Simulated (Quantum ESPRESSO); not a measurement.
## MgO (Periclase): from Born charge to LO-TO splitting

Wanted: the LO mode of MgO (Periclase) from the TO mode and the field response.

Method: DFT PBE, scalar-relativistic, plane waves, GBRV ultrasoft pseudopotentials, in Quantum ESPRESSO 7.5.

The database entry behind the starting cell differs from later determinations by our own check (about 0.1 % long), so it need not match the best structure at ambient conditions.

## Step 1: Set-up

Symmetry: Fm-3m, No. 225, cubic system. Conventional cell: a = 4.255 Å, b = 4.255 Å, c = 4.255 Å, α = 90.00°, β = 90.00°, γ = 90.00°. Mg has 6 O at 2.13 Å nearest. Nearest to O lie 6 Mg at 2.13 Å. Farther neighbours and most contacts between anions are not listed.

Structure file:

```
CELL_PARAMETERS angstrom
-2.12754 0.00000 2.12754
0.00000 2.12754 2.12754
-2.12754 2.12754 0.00000
ATOMIC_POSITIONS crystal
Mg 0.00000 0.00000 0.00000
O 0.50000 0.50000 0.50000
```

This is the cell after its relaxation at this level of theory, not the database cell from which that began.

## Step 2: What the response run gave

A linear-response run on the relaxed cell, with the response to an electric field; only its zone-centre results are used. Cutoff 55 Ry, k mesh 12×12×12.

Output:

```text
[banners, grids, parts of the stress and lines that vanish by symmetry left out]
Program PHONON v.7.5
     Reading xml data from directory:

[...]
Exchange-correlation= PBE
                           (   1   4   3   4   0   0   0)
[...]
kinetic-energy cut-off    =      55.0000  Ry
     charge density cut-off    =     440.0000  Ry
     convergence threshold     =      1.0E-18
[...]
Exchange-correlation= PBE
                           (   1   4   3   4   0   0   0)
[...]
q = (   0.0000000   0.0000000   0.0000000 )
     49 Sym.Ops. (with q -> -q+G )
     G cutoff =  360.3101  (  20179 G-vectors)     FFT grid: ( 40, 40, 40)
     G cutoff =  180.1551  (   7239 G-vectors)  smooth grid: ( 27, 27, 27)
     number of k points=    72
[...]
Mode symmetry, O_h (m-3m)  point group:
[...]
Dielectric constant
[...]
End of electric fields calculation
          Dielectric constant in cartesian axis
          (       3.239002207      -0.000000000       0.000000000 )
          (      -0.000000000       3.239002207      -0.000000000 )
          (      -0.000000000      -0.000000000       3.239002207 )
          Effective charges (d Force / dE) in cartesian axis without acoustic sum rule applied (asr)
           atom    1  Mg    Mean Z*:        2.00186
      Ex  (        2.00186       -0.00000        0.00000 )
      Ey  (       -0.00000        2.00186       -0.00000 )
      Ez  (        0.00000       -0.00000        2.00186 )
           atom    2  O     Mean Z*:       -1.99987
      Ex  (       -1.99987       -0.00000       -0.00000 )
      Ey  (       -0.00000       -1.99987        0.00000 )
      Ez  (        0.00000        0.00000       -1.99987 )
          Effective charges Sum: Mean:        0.00198
[...]
Effective charges (d Force / dE) in cartesian axis with asr applied:
           atom    1  Mg    Mean Z*:        2.00086
[...]
atom    2  O     Mean Z*:       -2.00086
[...]
Representation #   1 modes #   1   2   3
[...]
End of self-consistent calculation
     Convergence has been achieved
     Representation #   2 modes #   4   5   6
[...]
End of self-consistent calculation
     Convergence has been achieved
[...]
Dielectric constant in cartesian axis
          (       3.239002207      -0.000000000       0.000000000 )
          (      -0.000000000       3.239002207      -0.000000000 )
          (      -0.000000000      -0.000000000       3.239002207 )
          Effective charges (d Force / dE) in cartesian axis without acoustic sum rule applied (asr)
           atom    1  Mg    Mean Z*:        2.00186
      Ex  (        2.00186       -0.00000        0.00000 )
      Ey  (       -0.00000        2.00186       -0.00000 )
      Ez  (        0.00000       -0.00000        2.00186 )
           atom    2  O     Mean Z*:       -1.99987
      Ex  (       -1.99987       -0.00000       -0.00000 )
      Ey  (       -0.00000       -1.99987        0.00000 )
      Ez  (        0.00000        0.00000       -1.99987 )
          Effective charges Sum: Mean:        0.00198
[...]
Effective charges (d Force / dE) in cartesian axis with asr applied:
           atom    1  Mg    Mean Z*:        2.00086
[...]
atom    2  O     Mean Z*:       -2.00086
[...]
q = (    0.000000000   0.000000000   0.000000000 )
[...]
freq (    1) =      -0.232218 [THz] =      -7.745956 [cm-1]
     freq (    2) =      -0.232218 [THz] =      -7.745956 [cm-1]
     freq (    3) =      -0.232218 [THz] =      -7.745956 [cm-1]
     freq (    4) =      10.967239 [THz] =     365.827707 [cm-1]
     freq (    5) =      10.967239 [THz] =     365.827707 [cm-1]
     freq (    6) =      10.967239 [THz] =     365.827707 [cm-1]
[...]
Mode symmetry, O_h (m-3m)  point group:
     freq (   1-   3) =         -7.7  [cm-1]   --> T_1u G_15  G_4- I
     freq (   4-   6) =        365.8  [cm-1]   --> T_1u G_15  G_4- I

   JOB DONE.
```

```csv
quantity,value
cell volume Ω (Å³),19.260
mass of Mg (u),24.305
mass of O (u),15.999
"Born charge of Mg, raw (e)",2.002
"Born charge of O, raw (e)",-2.000
ε∞,3.239
ω(TO) after the sum rule (cm⁻¹),365.9
```

## Step 3: The calculation

The charges must sum to zero over the cell; taking off their mean, 0.001 e, leaves Z* = 2.001 e on Mg. In the polar mode Mg moves against O, so the reduced mass is μ = 24.30 × 16.00 / 40.30 = 9.648 u.

A longitudinal wave builds up a field that adds to the restoring force: ω(LO)² = ω(TO)² + 4π Z*² / (μ Ω ε∞), in Hartree atomic units. With μ = 17587 electron masses and Ω = 129.98 bohr³ the second term is 6.7950e-06 Ha², or 327309 cm⁻² (1 Ha = 219474.6 cm⁻¹).

So ω(LO) = √(133883 + 327309) = 679.1 cm⁻¹, and by the Lyddane-Sachs-Teller relation ε₀ = ε∞ (ω(LO)/ω(TO))² = 11.16.

## Step 4: Check against the program

The analysis program adds the same non-analytic term to the full matrix, here for q along (1 0 0).

Output:

```text
[banner, memory and clock lines left out]
Program DYNMAT v.7.5

     Reading Dynamical Matrix from file g.dyn
     ...Force constants read
     ...epsilon and Z* read

     Polarizability (A^3 units)
     multiply by 0.572628 for Clausius-Mossotti correction
         3.431693   -0.000000   -0.000000
        -0.000000    3.431693   -0.000000
         0.000000   -0.000000    3.431693

     IR activities are in (D/A)^2/amu units

# mode   [cm-1]    [THz]      IR
    1     -0.00   -0.0000    0.0000
    2      0.00    0.0000    0.0000
    3      0.00    0.0000    0.0000
    4    365.90   10.9695    9.5733
    5    365.90   10.9695    9.5733
    6    679.10   20.3590    9.5733
```

ε₀ comes from the program's run without a direction of q.

```csv
quantity,by hand,program
ω(LO) (cm⁻¹),679.1,679.1
ε₀,11.16,11.16
```

## Step 5: What came out

- TO mode: 365.9 cm⁻¹
- LO mode: 679.1 cm⁻¹
- static dielectric constant: 11.16

**Reading.** The LO mode of MgO (Periclase) lies at 679 cm⁻¹, 313 cm⁻¹ above the TO mode; the formula meets the program within 0.1 cm⁻¹, as it must for a cubic crystal with one polar mode. ω(LO)² − ω(TO)² goes with Z*²/ε∞: an error of 5 % in ε∞ would move the LO mode by 11.6 cm⁻¹, and semilocal functionals tend to overestimate ε∞. These are harmonic values at zero temperature, at the volume of this functional, for the structure held cubic; stability elsewhere in the zone is no part of this calculation.

Measured cost of this study's runs, whether or not they are used above (PBE, MgO, 2 atoms, k-mesh 12×12×12, cutoff 55 Ry), on shared hosts:

| program | run | hardware | runs | wall time |
| --- | --- | --- | --- | --- |
| Quantum ESPRESSO's pw.x | SCF | 4 MPI ranks of Intel Xeon Gold 6455B (Sapphire Rapids) | 1 | 3.6 s |
| Quantum ESPRESSO's ph.x | phonons by linear response | 4 MPI ranks of Intel Xeon Gold 6455B (Sapphire Rapids) | 1 | 45 s |
| Quantum ESPRESSO's dynmat.x | zone-centre modes, IR and Raman | 1 thread of Intel Xeon Gold 6455B (Sapphire Rapids) | 2 | 0.66 to 0.72 s each |

Each time is that of one step. Some steps read the files of earlier runs, which need not all be listed here.

[Host names and launcher messages were left out of these logs when they were recorded.]

[Logs are printed without paths, hosts, clocks, repeated set-up lines and the standing remarks that a program may print on its own settings, such as how far it seeks lower states.]

[Hosts, paths, dates, database ids (printed as entryN), source tags and the programs' standing remarks are cut or masked in the printed files.]
